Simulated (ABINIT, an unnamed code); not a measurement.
## K3AlH6 (I4/mmm): bands and cutoff in G0W0 with ABINIT

What does each rung of G0W0 on K3AlH6 (I4/mmm) cost, and what does it buy?

Method: LDA and many-body steps on it, plane waves, in ABINIT 10.8.3.

## (1) Starting point

Symmetry: I4/mmm, No. 139, tetragonal system. Conventional cell: a = 5.853 Å, b = 5.853 Å, c = 9.243 Å, α = 90.00°, β = 90.00°, γ = 90.00°. Nearest to K lie 8 H at 2.60 to 2.95 Å. Nearest to K lie 2 H at 2.69 Å. Nearest to Al lie 6 H at 1.73 to 1.93 Å. Nearest to H lie 1 Al at 1.73 Å and 5 H at 2.39 to 2.60 Å and 2 K at 2.60 Å. Nearest to H lie 1 Al at 1.93 Å and 4 H at 2.60 Å and 5 K at 2.69 to 2.95 Å. Farther neighbours are not listed.

The cell and positions are those that the Materials Project relaxed with its own functionals (PBE, PBE+U or r2SCAN), kept fixed.

## (2) Empty states on the mesh, 2×2×2 mesh, 301 bands

This step: ABINIT 10.8.3; DFT, LDA, plane waves, norm-conserving pseudopotentials.

The sums over transitions need many empty states on a uniform mesh; this step solves for them.

run.abi reads:

```
acell 3*1.0 Angstrom
rprim 
  -2.926296000000 2.926296000000 4.621290000000
  2.926296000000 -2.926296000000 4.621290000000
  2.926296000000 2.926296000000 -4.621290000000
ntypat 3
znucl 19 13 1
natom 10
typat 1 1 1 2 3 3 3 3 3 3
xred 
  0.250000000000 0.750000000000 0.500000000000
  0.750000000000 0.250000000000 0.500000000000
  0.500000000000 0.500000000000 0.000000000000
  0.000000000000 0.000000000000 0.000000000000
  0.000000000000 0.704168000000 0.704168000000
  0.704168000000 0.000000000000 0.704168000000
  0.295832000000 0.000000000000 0.295832000000
  0.000000000000 0.295832000000 0.295832000000
  0.209262000000 0.209262000000 0.000000000000
  0.790738000000 0.790738000000 0.000000000000
pp_dirpath "pseudos"
pseudos "K.upf, Al.upf, H.upf"
ecut 32
ngkpt 2 2 2
nshiftk 1
shiftk 0 0 0
kptopt 1
chksymbreak 0
iscf -2
irdden 1
istwfk *1
nband 301
nbdbuf 26
tolwfr 1e-09
nstep 60
prtvol 0
indata_prefix "in"
outdata_prefix "out"
tmpdata_prefix "tmp"
```

Run with:

```sh
$ OMP_NUM_THREADS=1 mpirun -n 4 abinit run.abi > log
```

Numbers of over 12 decimals in the logs are rounded to 6 here.

What it wrote:

```text
.Version 10.8.3 of ABINIT. v10.8.2 released Aug 2026.

 Symmetries : space group I4/m m m (#139); Bravais tI (body-center tetrag.)
[... echo of the input left out ...]
== DATASET  1 ==================================================================
-   mpi_nproc: 4, omp_nthreads: 1 (-1 if OMP is not activated)

--- !DatasetInfo
iteration_state: {dtset: 1, }
dimensions: {natom: 10, nkpt: 4, mband: 301, nsppol: 1, nspinor: 1, nspden: 1, mpw: 9282, }
cutoff_energies: {ecut:  32.0, pawecutdg:  -1.0, }
[...]
2.71555    2.71555    2.72183    2.72183    2.73129    2.76183    2.76183    2.77339
   2.77896    2.78770    2.79971    2.83746    2.85547    2.87791    2.89169    2.91232
   2.94054    2.94870    2.95723    2.96576    2.97316
 prteigrs : prtvol=0 or 1, do not print more k-points.

== END DATASET(S) ==============================================================
================================================================================

 -outvars: echo values of variables after computation  --------
            nband         301
             nkpt           4
          spgroup         139
 [... the other variables as echoed above ...]

 Calculation completed.
```

It took 3 min on 4 MPI ranks of Intel Xeon Platinum 8488C (Sapphire Rapids), shared host; peak memory 0.6 GiB; 12 min of CPU time.

This step gave:

```
gap                                                           : 1.333 eV
k of the valence top                                          : 0.5, 0.5, 0
k of the conduction bottom                                    : 0, 0, 0
least direct gap                                              : 1.675 eV
k points computed                                             : 4
lowest point of the top converged band, above the valence top : 70.5662 eV
```

On this mesh the gap is 1.333 eV.

The density comes from a self-consistent run that is not shown.

## (3) Screening, 2×2×2 mesh, 50 bands, screening to 62.6 eV

The RPA dielectric matrix is built and inverted for each q.

This step: RPA screening on LDA, plane waves, norm-conserving pseudopotentials.

run.abi: that of step 2 with these lines changed.

```diff
@@ -28,10 +28,11 @@
 chksymbreak 0
-iscf -2
-irdden 1
 istwfk *1
-nband 301
-nbdbuf 26
-tolwfr 1e-09
-nstep 60
-prtvol 0
+occopt 1
+irdwfk 1
+optdriver 3
+nband 50
+ecuteps 2.3
+inclvkb 2
+awtr 1
+symchi 1
 indata_prefix "in"
```

What it wrote:

```text
.Version 10.8.3 of ABINIT. v10.8.2 released Aug 2026.

 Symmetries : space group I4/m m m (#139); Bravais tI (body-center tetrag.)
[... echo of the input left out ...]
== DATASET  1 ==================================================================
-   mpi_nproc: 4, omp_nthreads: 1 (-1 if OMP is not activated)

--- !DatasetInfo
iteration_state: {dtset: 1, }
dimensions: {natom: 10, nkpt: 4, mband: 50, nsppol: 1, nspinor: 1, nspden: 1, mpw: 9282, }
cutoff_energies: {ecut:  32.0, pawecutdg:  -1.0, }
electrons: {nelect:   3.60000000E+01, charge:   0.00000000E+00, occopt:   1.00000000E+00, tsmear:   1.00000000E-02, }

 SCREENING: Calculation of the susceptibility and dielectric matrices

 Based on a program developped by R.W. Godby, V. Olevano, G. Onida, and L. Reining.
 Incorporated in ABINIT by V. Olevano, G.-M. Rignanese, and M. Torrent.
.Using double precision arithmetic ; gwpc =  8

[... cell and pseudopotentials left out ...]
--------------------------------------------------------------------------------

 ==== K-mesh for the wavefunctions ====
 Number of points in the irreducible wedge :     4
[... list of points left out ...]
 Together with 16 symmetry operations and time-reversal symmetry
 yields     8 points in the full Brillouin Zone.

 ==== Q-mesh for the screening function ====
 Number of points in the irreducible wedge :     4
[... list of points left out ...]
 Together with 16 symmetry operations and time-reversal symmetry
 yields     8 points in the full Brillouin Zone.

 setmesh: FFT mesh size selected  =    45x   45x   45
          total number of points  =        91125

 vcoul_init : cutoff-mode = AUXILIARY_FUNCTION
 q-points for optical limit:   1
     1)      0.000010    0.000020    0.000030

- screening: taking advantage of time-reversal symmetry
- Maximum band index for partially occupied states nbvw = 18
- Remaining bands to be divided among processors   nbcw = 32
- Number of bands treated by each node ~8

 Number of electrons calculated from density =   36.0000; Expected =   36.0000
 average of density, n =  0.033701
 r_s =    1.9205
 omega_plasma =   17.7084 [eV]

 calculating chi0 at frequencies [eV] :
  1    0.000000E+00    0.000000E+00
  2    0.000000E+00    1.770837E+01

--------------------------------------------------------------------------------
  q-point number  1        q = ( 0.000000, 0.000000, 0.000000) [r.l.u.]
--------------------------------------------------------------------------------
[... chi0 elements left out ...]
 For q-point:  0.000010 0.000020 0.000030
  dielectric constant =   3.2344
  dielectric constant without local fields =   3.7456

  Average fulfillment of the sum rule on Im[epsilon] for q-point    1 :     39.22  [%]
[... wings left out ...]
  q-point number  2        q = ( 0.500000, 0.000000, 0.000000) [r.l.u.]
--------------------------------------------------------------------------------
[... chi0 elements left out ...]
  Average fulfillment of the sum rule on Im[epsilon] for q-point    2 :     50.19  [%]

 [... 2 further q-points ...]
```

The job ended after 12 s (4 MPI ranks; peak memory 1.2 GiB).

This step gave:

| Property | Result |
| --- | --- |
| ε∞ with local fields, on this mesh, along the program's q direction | 3.234 |
| the same without local fields | 3.746 |
| plasma frequency | 17.71 eV |
| plane waves in the screening matrix | 169 |

Local fields lower ε∞ by 14 %. On a Γ-centred mesh this coarse the value itself is usually too large, while a short band sum pulls it down.

## (4) 50 bands, 62.6 eV

The self-energy is evaluated for the states that the input lists, and the levels follow from it, in one-shot runs by the linearised quasiparticle equation.

This step: G0W0 on LDA, plane waves, norm-conserving pseudopotentials.

run.abi: that of step 3 with these lines changed.

```diff
@@ -31,8 +31,17 @@
 irdwfk 1
-optdriver 3
+optdriver 4
 nband 50
+gwcalctyp 0
+ecutsigx 32
+symsigma 1
+nkptgw 2
+kptgw 
+  0.5000000000 0.5000000000 0.0000000000
+  0.0000000000 0.0000000000 0.0000000000
+bdgw 
+  17 20
+  17 20
 ecuteps 2.3
-inclvkb 2
-awtr 1
-symchi 1
+irdscr 1
+ppmodel 1
 indata_prefix "in"
```

What it wrote:

```text
.Version 10.8.3 of ABINIT. v10.8.2 released Aug 2026.

 Symmetries : space group I4/m m m (#139); Bravais tI (body-center tetrag.)
[... echo of the input left out ...]
== DATASET  1 ==================================================================
-   mpi_nproc: 4, omp_nthreads: 1 (-1 if OMP is not activated)

--- !DatasetInfo
iteration_state: {dtset: 1, }
dimensions: {natom: 10, nkpt: 4, mband: 50, nsppol: 1, nspinor: 1, nspden: 1, mpw: 9282, }
cutoff_energies: {ecut:  32.0, pawecutdg:  -1.0, }
electrons: {nelect:   3.60000000E+01, charge:   0.00000000E+00, occopt:   1.00000000E+00, tsmear:   1.00000000E-02, }

 SIGMA: Calculation of the GW corrections

 Based on a program developped by R.W. Godby, V. Olevano, G. Onida, and L. Reining.
 Incorporated in ABINIT by V. Olevano, G.-M. Rignanese, and M. Torrent.
.Using double precision arithmetic ; gwpc =  8

[... cell and pseudopotentials left out ...]
--------------------------------------------------------------------------------

 ==== K-mesh for the wavefunctions ====
 Number of points in the irreducible wedge :     4
[... list of points left out ...]
 Together with 16 symmetry operations and time-reversal symmetry
 yields     8 points in the full Brillouin Zone.

 ==== Q-mesh for screening function ====
 Number of points in the irreducible wedge :     4
[... list of points left out ...]
 Together with 16 symmetry operations and time-reversal symmetry
 yields     8 points in the full Brillouin Zone.

 vcoul_init : cutoff-mode = AUXILIARY_FUNCTION
 q-points for optical limit:   1
     1)      0.000010    0.000020    0.000030
 setmesh: FFT mesh size selected  =   120x  120x  120
          total number of points  =      1728000

 Number of electrons calculated from density =   36.0000; Expected =   36.0000
 average of density, n =  0.033701
 r_s =    1.9205
 omega_plasma =   17.7084 [eV]

 === KS Band Gaps ===
  >>>> For spin  1
   Minimum direct gap =   1.6748 [eV], located at k-point      :   0.5000  0.5000  0.0000
   Fundamental gap    =   1.3325 [eV], Top of valence bands at :   0.5000  0.5000  0.0000
                                       Bottom of conduction at :   0.0000  0.0000  0.0000
 SIGMA fundamental parameters:
 PLASMON POLE MODEL  1
 number of plane-waves for SigmaX                 9207
 number of plane-waves for SigmaC and W            169
 number of plane-waves for wavefunctions          9207
 number of bands                                    50
 number of independent spin polarizations            1
 number of spinorial components                      1
 number of k-points in IBZ                           4
 number of q-points in IBZ                           4
 number of symmetry operations                      16
 number of k-points in BZ                            8
 number of q-points in BZ                            8
 number of frequencies for dSigma/dE                 9
 frequency step for dSigma/dE [eV]                0.25
 number of omega for Sigma on real axis              0
 max omega for Sigma on real axis  [eV]           0.00
 zcut for avoiding poles [eV]                     0.10

 EPSILON^-1 parameters (SCR file):
 dimension of the eps^-1 matrix on file            169
 dimension of the eps^-1 matrix used               169
 number of plane-waves for wavefunctions          9207
 number of bands                                    50
 number of q-points in IBZ                           4
 number of frequencies                               2
 number of real frequencies                          1
 number of imag frequencies                          1

 matrix elements of self-energy operator (all in [eV])

 Perturbative Calculation

--- !SelfEnergy_ee
iteration_state: {dtset: 1, }
kpoint     : [   0.500,    0.500,    0.000, ]
spin       : 1
KS_gap     :    1.675
QP_gap     :    3.649
Delta_QP_KS:    1.974
data: !SigmaeeData |
     Band     E0 <VxcDFT>   SigX SigC(E0)      Z dSigC/dE  Sig(E)    E-E0       E
       17   1.173 -10.272 -12.815   2.197   0.807  -0.239 -10.551  -0.279   0.894
       18   2.659 -11.422 -13.976   2.385   0.803  -0.245 -11.558  -0.136   2.523
       19   4.334  -7.708  -3.158  -2.389   0.850  -0.176  -5.870   1.838   6.172
       20   4.690  -8.116  -3.788  -2.231   0.847  -0.181  -6.341   1.775   6.465

--- !SelfEnergy_ee
iteration_state: {dtset: 1, }
kpoint     : [   0.000,    0.000,    0.000, ]
spin       : 1
KS_gap     :    2.919
QP_gap     :    5.001
Delta_QP_KS:    2.082
data: !SigmaeeData |
     Band     E0 <VxcDFT>   SigX SigC(E0)      Z dSigC/dE  Sig(E)    E-E0       E
       17   0.644 -10.140 -12.908   2.373   0.808  -0.237 -10.460  -0.320   0.324
       18   1.072 -10.951 -13.994   2.603   0.772  -0.296 -11.291  -0.339   0.733
       19   3.991  -8.167  -3.850  -2.250   0.843  -0.186  -6.424   1.742   5.734
       20   5.572  -8.175  -3.251  -2.372   0.852  -0.173  -6.000   2.175   7.747

== END DATASET(S) ==============================================================
================================================================================

 -outvars: echo values of variables after computation  --------
           etotal      0.0000000000E+00
            nband          50
             nkpt           4
          spgroup         139
 [... the other variables as echoed above ...]

 Calculation completed.
```

Run time: 16 s. Hardware: 4 MPI ranks; peak memory 4.3 GiB; 65 s of CPU time.

Numbers from this step:

- G0W0 gap on the points computed: 3.211 eV
- starting gap on the mesh: 1.333 eV
- k of the valence top: 0.5, 0.5, 0
- k of the conduction bottom: 0, 0, 0
- Z at the valence top: 0.803
- Z at the conduction bottom: 0.843
- least direct G0W0 gap on the computed points: 3.649 eV

The gap on the mesh goes from 1.33 eV to 3.21 eV, a correction of +1.88 eV.

## (5) Screening, 2×2×2 mesh, 122 bands, screening to 114.3 eV

This step: RPA screening on LDA, plane waves, norm-conserving pseudopotentials.

run.abi: that of step 4 with these lines changed.

```diff
@@ -31,17 +31,8 @@
 irdwfk 1
-optdriver 4
-nband 50
-gwcalctyp 0
-ecutsigx 32
-symsigma 1
-nkptgw 2
-kptgw 
-  0.5000000000 0.5000000000 0.0000000000
-  0.0000000000 0.0000000000 0.0000000000
-bdgw 
-  17 20
-  17 20
-ecuteps 2.3
-irdscr 1
-ppmodel 1
+optdriver 3
+nband 122
+ecuteps 4.2
+inclvkb 2
+awtr 1
+symchi 1
 indata_prefix "in"
```

What it wrote:

```text
.Version 10.8.3 of ABINIT. v10.8.2 released Aug 2026.

 Symmetries : space group I4/m m m (#139); Bravais tI (body-center tetrag.)
[... echo of the input left out ...]
== DATASET  1 ==================================================================
-   mpi_nproc: 4, omp_nthreads: 1 (-1 if OMP is not activated)

--- !DatasetInfo
iteration_state: {dtset: 1, }
dimensions: {natom: 10, nkpt: 4, mband: 122, nsppol: 1, nspinor: 1, nspden: 1, mpw: 9282, }
cutoff_energies: {ecut:  32.0, pawecutdg:  -1.0, }
electrons: {nelect:   3.60000000E+01, charge:   0.00000000E+00, occopt:   1.00000000E+00, tsmear:   1.00000000E-02, }

 SCREENING: Calculation of the susceptibility and dielectric matrices

 Based on a program developped by R.W. Godby, V. Olevano, G. Onida, and L. Reining.
 Incorporated in ABINIT by V. Olevano, G.-M. Rignanese, and M. Torrent.
.Using double precision arithmetic ; gwpc =  8

[... cell and pseudopotentials left out ...]
--------------------------------------------------------------------------------

 ==== K-mesh for the wavefunctions ====
 Number of points in the irreducible wedge :     4
[... list of points left out ...]
 Together with 16 symmetry operations and time-reversal symmetry
 yields     8 points in the full Brillouin Zone.

 ==== Q-mesh for the screening function ====
 Number of points in the irreducible wedge :     4
[... list of points left out ...]
 Together with 16 symmetry operations and time-reversal symmetry
 yields     8 points in the full Brillouin Zone.

 setmesh: FFT mesh size selected  =    72x   72x   72
          total number of points  =       373248

 vcoul_init : cutoff-mode = AUXILIARY_FUNCTION
 q-points for optical limit:   1
     1)      0.000010    0.000020    0.000030

- screening: taking advantage of time-reversal symmetry
- Maximum band index for partially occupied states nbvw = 18
- Remaining bands to be divided among processors   nbcw = 104
- Number of bands treated by each node ~26

 Number of electrons calculated from density =   36.0000; Expected =   36.0000
 average of density, n =  0.033701
 r_s =    1.9205
 omega_plasma =   17.7084 [eV]

 calculating chi0 at frequencies [eV] :
  1    0.000000E+00    0.000000E+00
  2    0.000000E+00    1.770837E+01

--------------------------------------------------------------------------------
  q-point number  1        q = ( 0.000000, 0.000000, 0.000000) [r.l.u.]
--------------------------------------------------------------------------------
[... chi0 elements left out ...]
 For q-point:  0.000010 0.000020 0.000030
  dielectric constant =   3.2526
  dielectric constant without local fields =   3.7775

  Average fulfillment of the sum rule on Im[epsilon] for q-point    1 :     62.69  [%]
[... wings left out ...]
  q-point number  2        q = ( 0.500000, 0.000000, 0.000000) [r.l.u.]
--------------------------------------------------------------------------------
[... chi0 elements left out ...]
  Average fulfillment of the sum rule on Im[epsilon] for q-point    2 :     68.05  [%]

 [... 2 further q-points ...]
```

The job ended after 1.7 min (4 MPI ranks; peak memory 4.9 GiB).

Numbers from this step:

```
ε∞ with local fields, on this mesh, along the program's q direction : 3.253
the same without local fields                                       : 3.777
plasma frequency                                                    : 17.71 eV
plane waves in the screening matrix                                 : 445
```

(Continued in part 2 of 2.)

[Paths, hosts, dates, memory and timing lines, banners, echoed tables and standing remarks are left out of the program output.]

[Logs are printed without paths, hosts, clocks, repeated set-up lines and the standing remarks that a program may print on its own settings, such as how far it seeks lower states.]

[Runs of the session that timed out or met a known fault of the program may be left out.]

[Hosts, paths, dates, database ids (printed as entryN), source tags and the programs' standing remarks are cut or masked in the printed files.]

[G0W0 gaps are taken among the corrected bands and points alone; a level outside them can change the order at an edge.]

[Where the unnamed code stands beside ABINIT at settings called matched, ABINIT's density can come from a denser mesh and the files from another edition; pairs whose starting gaps differed by over 0.03 eV were left out, so agreement reads better than it is.]
